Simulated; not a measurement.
# Br_i (4-fold void) in CsBr (Pm-3m), charge 0, part 2 of 2

Wanted: the geometry of Br_i (4-fold void) at charge 0 in CsBr (Pm-3m), and the states that it brings. We take a cell of 54 host atoms with 1 Br put in.

Plane-wave PAW DFT, PBEsol; relaxation and single points of a defect supercell.

So far: Starting point; Relaxing the atoms, PBEsol.

## 3. Single point

Level of this step: plane-wave PAW DFT, PBEsol; single point of a neutral defect supercell on the structure relaxed with PBEsol; PAW set soft_1.

Defect states can disperse in a cell of this size, so the energy is taken again at a 2×2×2 shifted mesh, on the relaxed structure. This run also reports how far each state near the gap is spread, and the spin density at the nuclei.

The sampling is now a 2×2×2 shifted mesh.

File q0_M1.point/input.yaml:

```yaml
crystal:
  checkpoint: "../q0_M1.relax.run"
  host: checkpoint
basis:
  ecutwfc: 420
  xc_grid: 2
hamiltonian:
  xc: pbesol
  pseudopotentials: { kind: paw, paw: { folder: soft_1 }, xc_functional: pbe }
kpoints:
  mp_grid: { grid: [2, 2, 2], shift: [0.5, 0.5, 0.5] }
magnetization:
  spin_polarized: true
  initial_magnetization: 1
  spin_locking: { lock_magnetization: hard }
scf:
  occupations: { method: fermi_dirac, width: 0.01 }
  max_iter: 100
output:
  forces: true
  eigenvalues: true
  charged_corrections:
    epsilon: 2.98
    static_epsilon: 12.13
    defect_position: [0.666667, 0.166667, 0.75]
  eigenstates: { localisation: true }
  populations: true
  efg: {}
checkpoint:
  read: "../q0_M1.relax.run"
  write: "../q0_M1.point.run"
  compress: false
  write_wavefunctions: false
  write_every: 100000
```

Command:

```bash
> dft run input.yaml --threads 8 --pin off --max-ram 15073MiB --backend cpu --events-out ev --progress --plain --runs-dir out
```

Numbers of over 12 decimals in the logs are rounded to 6 here.

The log of the run:

```text
[...]
crystal.checkpoint: the structure is that of <dir>, a `relax` run, at its step 8: its result, under pbesol at a charge of 0 e; 55 atoms read, 0 with a starting moment; crystal.structure_sha256 for this input is
Cs: output.efg is read without spin–orbit coupling, which moves field gradients at and beside such atoms by some per cent and up to a factor of two; PAW files take it under magnetization.noncollinear and magnetization.spin_orbit
[...]
Crystal: 55 atoms, lattice volume = 2061.928 Å³
Basis set: ecut = 420 eV, 40339 PW (Γ), exchange–correlation on 180×180×180 points (8 copies of the dense FFT grid, shifted against one another)
Bands: 275, of which v1, the nominal top of the filled ones, is band 220 counted from 1 (219 counted from 0)
Symmetry: 1 space group operations
[...]
k-points: 4 of 8 (time reversal used)
[...]
Stability of the state it starts from, as read at its close in the collinear treatment: not read negative (Ritz values of 1 − χ₀K, real part plus size of imaginary part, from 0.94 to 0.99, by its mixing steps under no symmetry); [...]
Starting moments: Σ|m| = 1 μB on 55 of 55 sites; this step starts from the density that it was given
[...]
iter 1 solved again at ethr=2.91e-7 eV; its pass at ethr=3.10e-3 eV (dr2=1.28e-3 eV) is discarded
SCF iter   1: F=—  HF=-227536.571602 eV  |F-HF|=—  |Δ(HF+E_count)|=         —  Δρ=5.19e-6 (↑4.46e-6 ↓5.19e-6)  dr2=1.08e-6  dr2_m=6.35e-8  M=1.000 μB ∫|m|=1.071 μB  β_m=0.30  ethr=2.91e-7  ⟨swp⟩=8.0  Hψ=19049  notcnv=0
eigensolver tolerance schedule: the retry pair's looser diagonalisation over-reported the residual by 1179.88 of it (diagonalisation noise at 0.12 of the residual, at the tolerance the schedule requests for it); [...]
[...]
SCF iter   2: F=—  HF=-227536.571125 eV  |F-HF|=—  |Δ(HF+E_count)|=   4.77e-4  Δρ=3.65e-6 (↑3.10e-6 ↓3.65e-6)  dr2=5.31e-7  dr2_m=3.54e-8  M=1.000 μB ∫|m|=1.071 μB  β_m=0.64  ethr=2.47e-10  ⟨swp⟩=3.1  Hψ=5410  notcnv=0
[...]
SCF iter   4: F=-227536.571125 eV  HF=-227536.571125 eV  |F-HF|=2.30e-9  |Δ(HF+E_count)|=   5.59e-9  Δρ=3.71e-7 (↑3.71e-7 ↓3.71e-7)  dr2=3.86e-9  dr2_m=1.84e-10  M=1.000 μB ∫|m|=1.071 μB  ethr=3.19e-12  ⟨swp⟩=3.0  Hψ=4764  notcnv=0
SCF 1 converged in 4 iterations: F = -227536.571125 eV  dr2 = 3.86e-9
[...]
SCF converged after 4 iterations
Magnetization: 1.0000 μB (220.0000 up, 219.0000 down)
Absolute magnetization: 1.0553 μB (∫|ρ↑−ρ↓|, with the PAW one-centre terms)
[...]
Per-site moments (μB) at R_I (Å): [(0.000684253, 1.405733), (-3.6393297922247645e-5, 1.504563), (-5.164404740788016e-7, 1.506103), [... 52 left out ...]
Free energy (F): -227536.571125 eV
[...]
Internal energy: -227536.571125 eV  (E = F + TS)
E sigma→0 (E₀):  -227536.571125 eV
Fermi energy:    5.200923 (↑ 6.680271, ↓ 4.574260) eV
[...]
--- Forces (eV/Å), atoms counted from 1 ---
  atom   1  Cs    -0.00112576     0.00711409    -0.00350710
  atom   2  Br     0.00032243    -0.00173463    -0.00274856
  [... 19 atoms left out ...]
  atom  22  Br     0.00066051    -0.00240486     0.00001965
  [... 1 atom left out ...]
  atom  24  Br    -0.01255690    -0.00103151    -0.00811572
  [... 5 atoms left out ...]
  atom  30  Br    -0.00156698     0.00096853     0.00568375
  [... 6 atoms left out ...]
  atom  37  Cs    -0.00029273     0.00178577    -0.00385009
  [... 2 atoms left out ...]
  atom  40  Br     0.00362723     0.00142407     0.00189745
  atom  41  Cs    -0.00173174    -0.00199702     0.00543724
  atom  42  Br     0.01561306     0.00081499    -0.00848918
  atom  43  Cs    -0.00046363    -0.00385855    -0.00230498
  [... 3 atoms left out ...]
  atom  47  Cs    -0.00161194     0.00124602     0.00433177
  [... 7 atoms left out ...]
  atom  55  Br    -0.00138340     0.00022620     0.01371186
  max |Σ_I F_I| component: 2.63e-6 eV/Å
--- PAW observables at the nuclei: V_zz in 10²¹ V/m², potentials from the cell's mean, atoms counted from 1 ---
  [... 42 lines on atoms farther from the defect left out ...]
  atom  22  Br V_zz =    +0.929958   η = 0.8050   by run symmetry: allowed
            electrostatic potential = -4908.305479 V   contact ρ = 300927.379038 e/Å³   contact ρ_s (e/Å³): all electrons -0.001840, valence -0.001832
  [... 2 lines on atoms farther from the defect left out ...]
  atom  24  Br V_zz =   +18.167343   η = 0.0009   by run symmetry: allowed
[...]
atom  30  Br V_zz =    +0.912017   η = 0.7683   by run symmetry: allowed
[...]
atom  37  Cs V_zz =    -4.778803   η = 0.0136   by run symmetry: allowed
[...]
atom  40  Br V_zz =    +0.927182   η = 0.8092   by run symmetry: allowed
[...]
atom  41  Cs V_zz =    -4.973046   η = 0.0089   by run symmetry: allowed
[...]
atom  42  Br V_zz =   +18.092645   η = 0.0008   by run symmetry: allowed
[...]
atom  43  Cs V_zz =    -4.821647   η = 0.0124   by run symmetry: allowed
[...]
atom  47  Cs V_zz =    -4.952812   η = 0.0072   by run symmetry: allowed
[...]
atom  55  Br V_zz =   +31.421724   η = 0.0004   by run symmetry: allowed
[...]
--- Band table (eV; the first three rows and the last of 8) ---
[...]
[... further k-points left out ...]
--- Löwdin populations: 55 sites ---
  site symbol       q [e]    m [muB]
     0     Cs      8.2458     0.0003
     1     Br      7.6652    -0.0000
  [... 19 atoms left out ...]
    21     Br      7.6649    -0.0001
  [... 1 atom left out ...]
    23     Br      7.4887     0.2554
  [... 5 atoms left out ...]
    29     Br      7.6649    -0.0001
  [... 6 atoms left out ...]
    36     Cs      8.2434    -0.0009
  [... 2 atoms left out ...]
    39     Br      7.6649    -0.0001
    40     Cs      8.2435    -0.0009
    41     Br      7.4892     0.2547
    42     Cs      8.2434    -0.0009
  [... 3 atoms left out ...]
    46     Cs      8.2435    -0.0009
  [... 7 atoms left out ...]
    54     Br      7.3876     0.3880
  spilling = 0.005548 (of n_electrons = 439.000000)
```

The job ended after 3.2 min (8 threads of Arm Neoverse V2, shared host; peak memory 10 GiB).

Under PBEsol at a 2×2×2 shifted mesh the largest force component on this structure is 0.02 eV/Å.

From eigenstates.tsv, first k-point; energies on the run's zero. The participation number counts the atoms that a state is spread over, of 55; bands count from 0.

```
spin  band  energy (eV)  occupation  participation  largest share on  share
down   213        3.262        1.00           18.7               Br6   0.13
down   214        3.292        1.00           22.0               Br6   0.09
down   215        3.294        1.00           13.5               Br6   0.21
down   216        3.373        1.00            8.7              Br24   0.19
down   217        3.383        1.00            9.4              Br24   0.18
down   218        3.723        1.00            3.8               Br6   0.39
down   219        5.426        0.00            3.8              Br55   0.36
down   220        8.387        0.00           53.3              Cs49   0.02
down   221        8.449        0.00           48.8              Cs49   0.03
down   222        8.493        0.00           42.3              Cs51   0.05
down   223        8.752        0.00           40.5              Cs37   0.04
  up   214        3.277        1.00           28.3               Br6   0.06
  up   215        3.286        1.00           23.0              Br38   0.06
  up   216        3.314        1.00           10.1               Br6   0.24
  up   217        3.325        1.00           11.9               Br6   0.19
  up   218        3.461        1.00            4.1               Br6   0.39
  up   219        4.976        1.00            3.9              Br55   0.33
  up   220        8.384        0.00           53.3              Cs49   0.02
  up   221        8.449        0.00           48.8              Cs49   0.03
  up   222        8.492        0.00           42.4              Cs51   0.05
  up   223        8.750        0.00           40.5              Cs37   0.04
  up   224        8.765        0.00           46.3              Cs49   0.03
```

Under PBEsol at the first k-point of a 2×2×2 shifted mesh, the highest filled state is spin up, spread over 4 of 55 atoms, and the lowest empty one, 0.45 eV above it, is spin down, spread over 4 of 55 atoms.

Löwdin populations of the atoms near the centre, and their excess over far atoms of the same element, which can also hold differences between inequivalent host sites (the log counts sites from 0):

| atom | distance from the centre (Å) | electrons | excess |
| --- | --- | --- | --- |
| Br55 | 1.03 | 7.388 | -0.274 |
| Cs47 | 2.67 | 8.244 | -0.002 |
| Cs41 | 2.68 | 8.243 | -0.002 |
| Br42 | 3.10 | 7.489 | -0.172 |
| Br24 | 3.11 | 7.489 | -0.173 |
| Br40 | 3.84 | 7.665 | 0.003 |
| Br22 | 3.84 | 7.665 | 0.003 |
| Cs43 | 4.10 | 8.243 | -0.002 |

The largest moments in the atoms' spheres: Br55 0.34, Br24 0.22, Br42 0.22, Br6 0.10, Cs7 0.00, Cs1 0.00 μB.

Contact couplings A = (2/3) μ0 ge μB gN μN ρs / (2S h), for each element's most abundant magnetic isotope:

| atom | isotope | distance from the centre (Å) | contact spin density (e/Å³) | A (MHz) |
| --- | --- | --- | --- | --- |
| Br42 | 79Br | 3.10 | 1.19 | 198.5 |
| Br24 | 79Br | 3.11 | 1.19 | 198.1 |
| Br6 | 79Br | 6.45 | 0.431 | 71.9 |
| Br55 | 79Br | 1.03 | 0.227 | 37.8 |
| Cs41 | 133Cs | 2.68 | -0.0503 | -4.4 |
| Cs47 | 133Cs | 2.67 | -0.0502 | -4.4 |
| Cs43 | 133Cs | 4.10 | -0.0501 | -4.4 |
| Cs37 | 133Cs | 4.10 | -0.0501 | -4.4 |
| Cs23 | 133Cs | 4.98 | -0.00551 | -0.5 |
| Cs5 | 133Cs | 4.98 | -0.00538 | -0.5 |

From the caveats of place-levels on the PBEsol run of this state at a 2×2×2 shifted mesh, each cut to its opening words:

- charge 0 (1 μB): its displacements don't fall off away from the defect: farther atoms stand 0.047 Å off the host's places
- charge 0 (1 μB): flagged: stability check not made

## 4. Results

```
charge                                                                 : 0
total moment                                                           : 1.00 μB, locked in the input
energy gained in the first finished relaxation of this state as set up : 7.93 eV, from the start as set up
largest displacement from the places given at the start                : 1.03 Å
neighbours of Br55                                                     : Br 2.92, Br 2.92, Cs 3.30, Cs 3.30, Cs 3.31, Cs 3.31 Å
highest filled state at the first k-point                              : spin up, spread over 4 of 55 atoms
lowest empty state at the first k-point                                : 0.45 eV above it, spin down, spread over 4 of 55 atoms
largest moment in an atom's sphere                                     : 0.34 μB on Br55
largest contact hyperfine coupling                                     : 198 MHz (79Br, Br42)
```

At charge 0 the cell relaxes by 7.93 eV from its start (a figure that depends in part on that start) in its first finished relaxation; after the last one (PBEsol) atoms stand up to 1.03 Å from the places given at the start; at the first k-point the highest filled state is spread over 4 of 55 atoms and the lowest empty one lies 0.45 eV above it. place-levels (PBEsol) holds charge 0 at 1 μB, and puts (+1/0) at 1.47 eV and (0/−1) at 2.10 eV above the valence top, with a gap of 4.45 eV. The energy fell by 7.927 eV from the randomly displaced start; against the sites as typed, Br55 ends farthest off, by 1.03 Å, once the mean shift is taken out. Br55 ends 1.03 Å from where it was put, so the defect's name tells the start alone. Keep in mind: PBEsol makes the gap too small and tends to spread out bound carriers; spin–orbit coupling, which can matter with heavy atoms, is left out.

[Logs are printed without paths, hosts, clocks, repeated set-up lines and the standing remarks that a program may print on its own settings, such as how far it seeks lower states.]

[Hosts, paths, dates, database ids (printed as entryN), source tags and the programs' standing remarks are cut or masked in the printed files.]

[A defect's name tells the site on which it was built; relaxed atoms can leave that site.]

[For some hosts the program warned that the k-mesh of the response run may be too coarse for force constants and the static dielectric constant; such warnings are not shown here.]
